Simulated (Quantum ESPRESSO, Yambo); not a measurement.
# MgF2 (Sellaite): G0W0 on several meshes in Yambo, part 2 of 2

Aim: the GW shift of MgF2 (Sellaite) against the k mesh.

Quantum ESPRESSO 7.5 and Yambo 5.3.0; PBE and many-body steps on it, plane waves. Known limits of the many-body steps: not at the basis limit; coarse k mesh.

So far. Step 4 (4×4×4): The gap on the mesh goes from 7.15 eV to 11.12 eV, a correction of +3.97 eV. Step 5 (Empty states on the mesh, 2×2×4 mesh, 135 bands): On this mesh the gap is 7.151 eV.

## 7. 2×2×4

This step: G0W0 on PBE, plane waves, norm-conserving pseudopotentials.

The input, gw11.in:

```
HF_and_locXC
gw0
dyson
ppa
em1d
rim_cut
RandQpts= 1000000
RandGvec= 1 RL
EXXRLvcs= 76 Ry
VXCRLvcs= 304 Ry
Chimod= "HARTREE"
% BndsRnXp
 1 | 135 |
%
NGsBlkXp= 10 Ry
% LongDrXp
 1 | 1 | 1 |
%
% GbndRnge
 1 | 135 |
%
DysSolver= "n"
ExtendOut
PPAPntXp= 27.21138 eV
% QPkrange
 1 | 1 | 23 | 26 |
%
```

Started as:

```console
OMP_NUM_THREADS=1 mpirun -n 4 yambo -F gw11.in -J gw11 -C gw11 > gw11.log
```

Output:

```text
 Yambo, version 5.3.0

 [02] CORE Variables Setup
 =========================

  [... cell, symmetries and grids as in the set-up ...]

  [02.05] Energies & Occupations
  ==============================

  [X] === General ===
  [X] Electronic Temperature                        :  0.000000  0.000000 [eV K]
  [X] Bosonic    Temperature                        :  0.000000  0.000000 [eV K]
  [X] Finite Temperature mode                       : no
  [X] El. density                                   :  0.73525E+24 [cm-3]
  [X] Fermi Level                                   :  2.412668 [eV]

  [X] === Gaps and Widths ===
  [X] Conduction Band Min                           :  7.151464 [eV]
  [X] Valence Band Max                              :  0.000000 [eV]
  [X] Filled Bands                                  :  24
  [X] Empty Bands                                   :   25  135
  [X] Direct Gap                                    :  7.151464 [eV]
  [X] Direct Gap localized at k                     :  1
  [X] Indirect Gap                                  :  7.151464 [eV]
  [X] Indirect Gap between kpts                     :  1  1
  [X] Last valence band width                       :  0.845481 [eV]
  [X] 1st conduction band width                     :  6.210616 [eV]

 [03] Transferred momenta grid and indexing
 ==========================================

 IBZ Q-points                                      :   9
 BZ  Q-points                                      :  16

 K/Q-points units:
 rlu = crystal or reduced units; cc = cartesian coordinates; iku = interal k-units

 Q [1]          [rlu]:  0.000000  0.000000  0.000000
 Q [2]          [rlu]:  0.000000  0.000000  0.250000
 Q [3]          [rlu]:  0.000000  0.000000 -0.500000
[...]
================================================

 [VXC] Plane waves :   39381
 [EXS] Plane waves :   4937

 QP @ state[ 1 ] K range:  1  1
 QP @ state[ 1 ] b range:  23  26

 [xc] Functional : Perdew, Burke & Ernzerhof(X)+Perdew, Burke & Ernzerhof(C)
 [xc] LIBXC used to calculate xc functional
  PP Number of Atomic Species                      :  2
  NLCC RL compoments                               :   39381
  PP Number of Atomic Species                      :  2
  NLCC RL compoments                               :   39381

 [xc] E_xc :  -34.71768 [Ha]
      E_xc :  -69.43535 [Ry]

  Local XC kind (lXC) : Perdew, Burke & Ernzerhof(X)+Perdew, Burke & Ernzerhof(C)
  Non-Local XC kind (nlXC) : Hartree-Fock

  Corrections @ K [1] :  [eV]
 <23|nlXC|23> = -30.59827 -0.99330E-17 <23|lXC|23> = -23.18010 -0.37763E-15
 <24|nlXC|24> = -30.75592 -0.21526E-16 <24|lXC|24> = -23.23029  0.94408E-16
 <25|nlXC|25> = -6.522424  0.16926E-17 <25|lXC|25> = -11.04220 -0.94408E-16
 <26|nlXC|26> = -5.017764 -0.88708E-18 <26|lXC|26> = -10.20815  0.18882E-15

 [08] Dyson equation: Newton solver
 ==================================

  [08.01] G0W0 (W PPA)
  ====================

  [  GW  ] Bands range     :    1  135
  [GW/PPA] G damping       :  0.100000 [eV]

  QP @ state[ 1 ] K range:  1  1
  QP @ state[ 1 ] b range:  23  26

   Sc/G bands                                       :    1  135
   Sc/G damping                                     :  0.100000 ev
   Sc bands terminator                              : no
   Sx RL components                                 :   4937

   QP @ state[ 1 ] K range                          :  1  1
   QP @ state[ 1 ] b range                          :  23  26
   GF energies kind                                 : Perdew, Burke & Ernzerhof(X)+Perdew, Burke & Ernzerhof(C)
   GF WF`s kind                                     : Perdew, Burke & Ernzerhof(X)+Perdew, Burke & Ernzerhof(C)
   Xs energies kind                                 : Perdew, Burke & Ernzerhof(X)+Perdew, Burke & Ernzerhof(C)
   Xs WF`s kind                                     : Perdew, Burke & Ernzerhof(X)+Perdew, Burke & Ernzerhof(C)

 [11] Game Over & Game summary
```

Numbers from this step:

| Property | Result |
| --- | --- |
| G0W0 gap on the points computed | 11.03 eV |
| starting gap on the mesh | 7.151 eV |
| k of the valence top | 0, 0, 0 |
| k of the conduction bottom | 0, 0, 0 |
| least direct G0W0 gap on the computed points | 11.03 eV |
| Z at the valence top | 0.8340 |
| Z at the conduction bottom | 0.8999 |

Against G0W0 in Yambo (4×4×4 mesh, 135 bands, screening to 136.1 eV, Godby-Needs plasmon pole), the gap moves by −0.084 eV.

## 8. Empty states on the mesh, 4×4×6 mesh, 135 bands

This step: Quantum ESPRESSO 7.5; DFT, PBE, plane waves, norm-conserving pseudopotentials.

The input, pw.in:

```
&control
  calculation = 'nscf'
  prefix = 'x'
  outdir = 'o'
  pseudo_dir = 'pseudo'
/
&system
  ibrav = 0
  nat = 6
  ntyp = 2
  ecutwfc = 76.0
  nbnd = 135
  force_symmorphic = .true.
/
&electrons
  conv_thr = 1e-9
  electron_maxstep = 80
  diago_full_acc = .true.
  diago_thr_init = 5e-6
/
ATOMIC_SPECIES
  Mg 24.305 Mg.upf
  F 18.998 F.upf
CELL_PARAMETERS angstrom
  4.6250000000 0.0000000000 0.0000000000
  0.0000000000 4.6250000000 0.0000000000
  0.0000000000 0.0000000000 3.0520000000
ATOMIC_POSITIONS crystal
  Mg 0.0000000000 0.0000000000 0.0000000000
  Mg 0.5000000000 0.5000000000 0.5000000000
  F 0.3030000000 0.3030000000 0.0000000000
  F 0.1970000000 0.8030000000 0.5000000000
  F 0.6970000000 0.6970000000 0.0000000000
  F 0.8030000000 0.1970000000 0.5000000000
K_POINTS automatic
  4 4 6 0 0 0
```

Started as:

```console
OMP_NUM_THREADS=1 mpirun -n 4 pw.x -nk 4 -in pw.in > pw.out
```

Output:

```text
[banner, memory and clock lines left out]
Program PWSCF v.7.5 starts

     Atomic positions and unit cell read from directory:
     o/x.save/

     Message from routine setup:
     using ibrav=0 with symmetry is DISCOURAGED, use correct ibrav instead

     G-vector sticks info

     bravais-lattice index     =            0
     lattice parameter (alat)  =       8.7400  a.u.
     unit-cell volume          =     440.5595 (a.u.)^3
     number of atoms/cell      =            6
     number of atomic types    =            2
     number of electrons       =        48.00
[...]
[... 5 further rows ...]
[...]
79.1490  79.5296  79.5296  79.9081  79.9081  80.4712  81.9116

          k = 0.0000 0.0000 0.5051 (  4920 PWs)   bands (ev):

[...]
49.8471  49.9019  51.5349  52.6230  52.6230  52.9032  53.2320  53.3351
     [... 5 further rows ...]
    74.5988  74.5988  75.2324  75.3021  76.2094  76.2094  76.4646  76.7863
    77.0104  78.8478  78.8478  79.4606  80.4612  81.3124  81.3124

          k = 0.0000 0.0000-0.7577 (  4944 PWs)   bands (ev):

     [... further k-points ...]

     highest occupied, lowest unoccupied level (ev):     2.4127    9.5641

     XML data file, pseudopotentials, collected wavefunctions
```

Wall time 35 s (4 MPI ranks); peak memory 0.44 GiB.

This step gave:

```
gap                                                           : 7.151 eV
k of the valence top                                          : 0, 0, 0
k of the conduction bottom                                    : 0, 0, 0
least direct gap                                              : 7.151 eV
k points computed                                             : 28
lowest point of the top converged band, above the valence top : 77.7369 eV
```

On this mesh the gap is 7.151 eV.

## 9. Conversion and set-up

This step: Yambo 5.3.0; conversion and set-up on PBE, plane waves, norm-conserving pseudopotentials.

Started as:

```console
(cd o/x.save; p2y > p2y.log; mv SAVE ../..); yambo > setup.log
```

Output:

```text
 Yambo, version 5.3.0

 [02] CORE Variables Setup
 =========================

  [02.01] Unit cells
  ==================

  Cell kind             :  Unknown
  Atoms in the cell     :  Mg  F
  number of Mg atoms    :  2
  number of F  atoms    :   4

  List of atomic masses
  Mass of Mg    :  24.30500
  Mass of F     :  18.99800

  List of atomic coordinates    : [cc]
  Mg1       :  0.000000  0.000000  0.000000  order 1
  Mg2       :  4.369992  4.369992  2.883722  order 2
  F1       :  2.648215  2.648215  0.000000  order 3
  F2       :  1.721777  7.018207  2.883722  order 4
[...]
K/Q-points units:
 rlu = crystal or reduced units; cc = cartesian coordinates; iku = interal k-units

 Q [ 1]         [rlu]:  0.000000  0.000000  0.000000
 Q [ 2]         [rlu]:  0.000000  0.000000  0.166667
 Q [ 3]         [rlu]:  0.000000  0.000000  0.333333
[...]
Q [ 8]         [rlu]:  0.000000  0.250000 -0.500000
 Q [ 9]         [rlu]:  0.000000 -0.500000  0.000000
 Q [10]         [rlu]:  0.000000 -0.500000  0.166667
     [... 16 further rows ...]
 Q [27]         [rlu]: -0.250000  0.250000 -0.333333
 Q [28]         [rlu]: -0.250000  0.250000  0.500000

  [03.01] X indexes
  =================

   [03.01.01] Sigma indexes
   ========================

 [06] Game Over & Game summary
```

## 10. 4×4×6

This step: G0W0 on PBE, plane waves, norm-conserving pseudopotentials.

The input, gw12.in:

```
HF_and_locXC
gw0
dyson
ppa
em1d
rim_cut
RandQpts= 1000000
RandGvec= 1 RL
EXXRLvcs= 76 Ry
VXCRLvcs= 304 Ry
Chimod= "HARTREE"
% BndsRnXp
 1 | 135 |
%
NGsBlkXp= 10 Ry
% LongDrXp
 1 | 1 | 1 |
%
% GbndRnge
 1 | 135 |
%
DysSolver= "n"
ExtendOut
PPAPntXp= 27.21138 eV
% QPkrange
 1 | 1 | 23 | 26 |
%
```

Started as:

```console
OMP_NUM_THREADS=1 mpirun -n 4 yambo -F gw12.in -J gw12 -C gw12 > gw12.log
```

Output:

```text
 Yambo, version 5.3.0

 [02] CORE Variables Setup
 =========================

  [... cell, symmetries and grids as in the set-up ...]

  [02.05] Energies & Occupations
  ==============================

  [X] === General ===
  [X] Electronic Temperature                        :  0.000000  0.000000 [eV K]
  [X] Bosonic    Temperature                        :  0.000000  0.000000 [eV K]
  [X] Finite Temperature mode                       : no
  [X] El. density                                   :  0.73525E+24 [cm-3]
[...]
Sx RL components                                 :   4937

   QP @ state[ 1 ] K range                          :  1  1
   QP @ state[ 1 ] b range                          :  23  26
   GF energies kind                                 : Perdew, Burke & Ernzerhof(X)+Perdew, Burke & Ernzerhof(C)
   GF WF`s kind                                     : Perdew, Burke & Ernzerhof(X)+Perdew, Burke & Ernzerhof(C)
   Xs energies kind                                 : Perdew, Burke & Ernzerhof(X)+Perdew, Burke & Ernzerhof(C)
   Xs WF`s kind                                     : Perdew, Burke & Ernzerhof(X)+Perdew, Burke & Ernzerhof(C)

 [11] Game Over & Game summary
```

This step gave:

```yaml
g0w0_gap_on_the_points_computed: 11.12 eV
starting_gap_on_the_mesh: 7.151 eV
k_of_the_valence_top: 0, 0, 0
k_of_the_conduction_bottom: 0, 0, 0
least_direct_g0w0_gap_on_the_computed_points: 11.12 eV
```

Against G0W0 in Yambo (4×4×4 mesh, 135 bands, screening to 136.1 eV, Godby-Needs plasmon pole), the gap moves by +0.0001 eV.

## 11. Side by side

| run | mesh | bands | screening cutoff (eV) | DFT gap (eV) | gap on the mesh (eV) | direct (eV) |
| --- | --- | --- | --- | --- | --- | --- |
| 4×4×4 | 4×4×4 | 135 | 136.1 | 7.151 | 11.117 | 11.117 |
| 2×2×4 | 2×2×4 | 135 | 136.1 | 7.151 | 11.033 | 11.033 |
| 4×4×6 | 4×4×6 | 135 | 136.1 | 7.151 | 11.117 | 11.117 |

## 12. Summary of results

| Item | Value |
| --- | --- |
| 4×4×4 | 11.117 eV |
| 2×2×4 | 11.033 eV |
| 4×4×6 | 11.117 eV |
| known limits | not at the basis limit; coarse k mesh |

2×2×4: −0.084 eV against 4×4×4. 4×4×6: no change against 4×4×4. Bands and cutoff are finite, so the gap is not at the basis limit. The miss can reach some tenths of an eV and take either sign; the mesh is an error of its own. In the G0W0 runs levels were corrected at 1 k point alone, so a gap called «on the mesh» is the least over those, and an edge elsewhere would be missed. The 4×4×4 mesh is coarse for this cell, which bears on the long-range parts of exchange and screening.

[Paths, hosts, dates, memory and timing lines, banners, echoed tables and standing remarks are left out of the program output.]

[Logs are printed without paths, hosts, clocks, repeated set-up lines and the standing remarks that a program may print on its own settings, such as how far it seeks lower states.]

[Runs of the session that timed out or met a known fault of the program may be left out.]

[Hosts, paths, dates, database ids (printed as entryN), source tags and the programs' standing remarks are cut or masked in the printed files.]
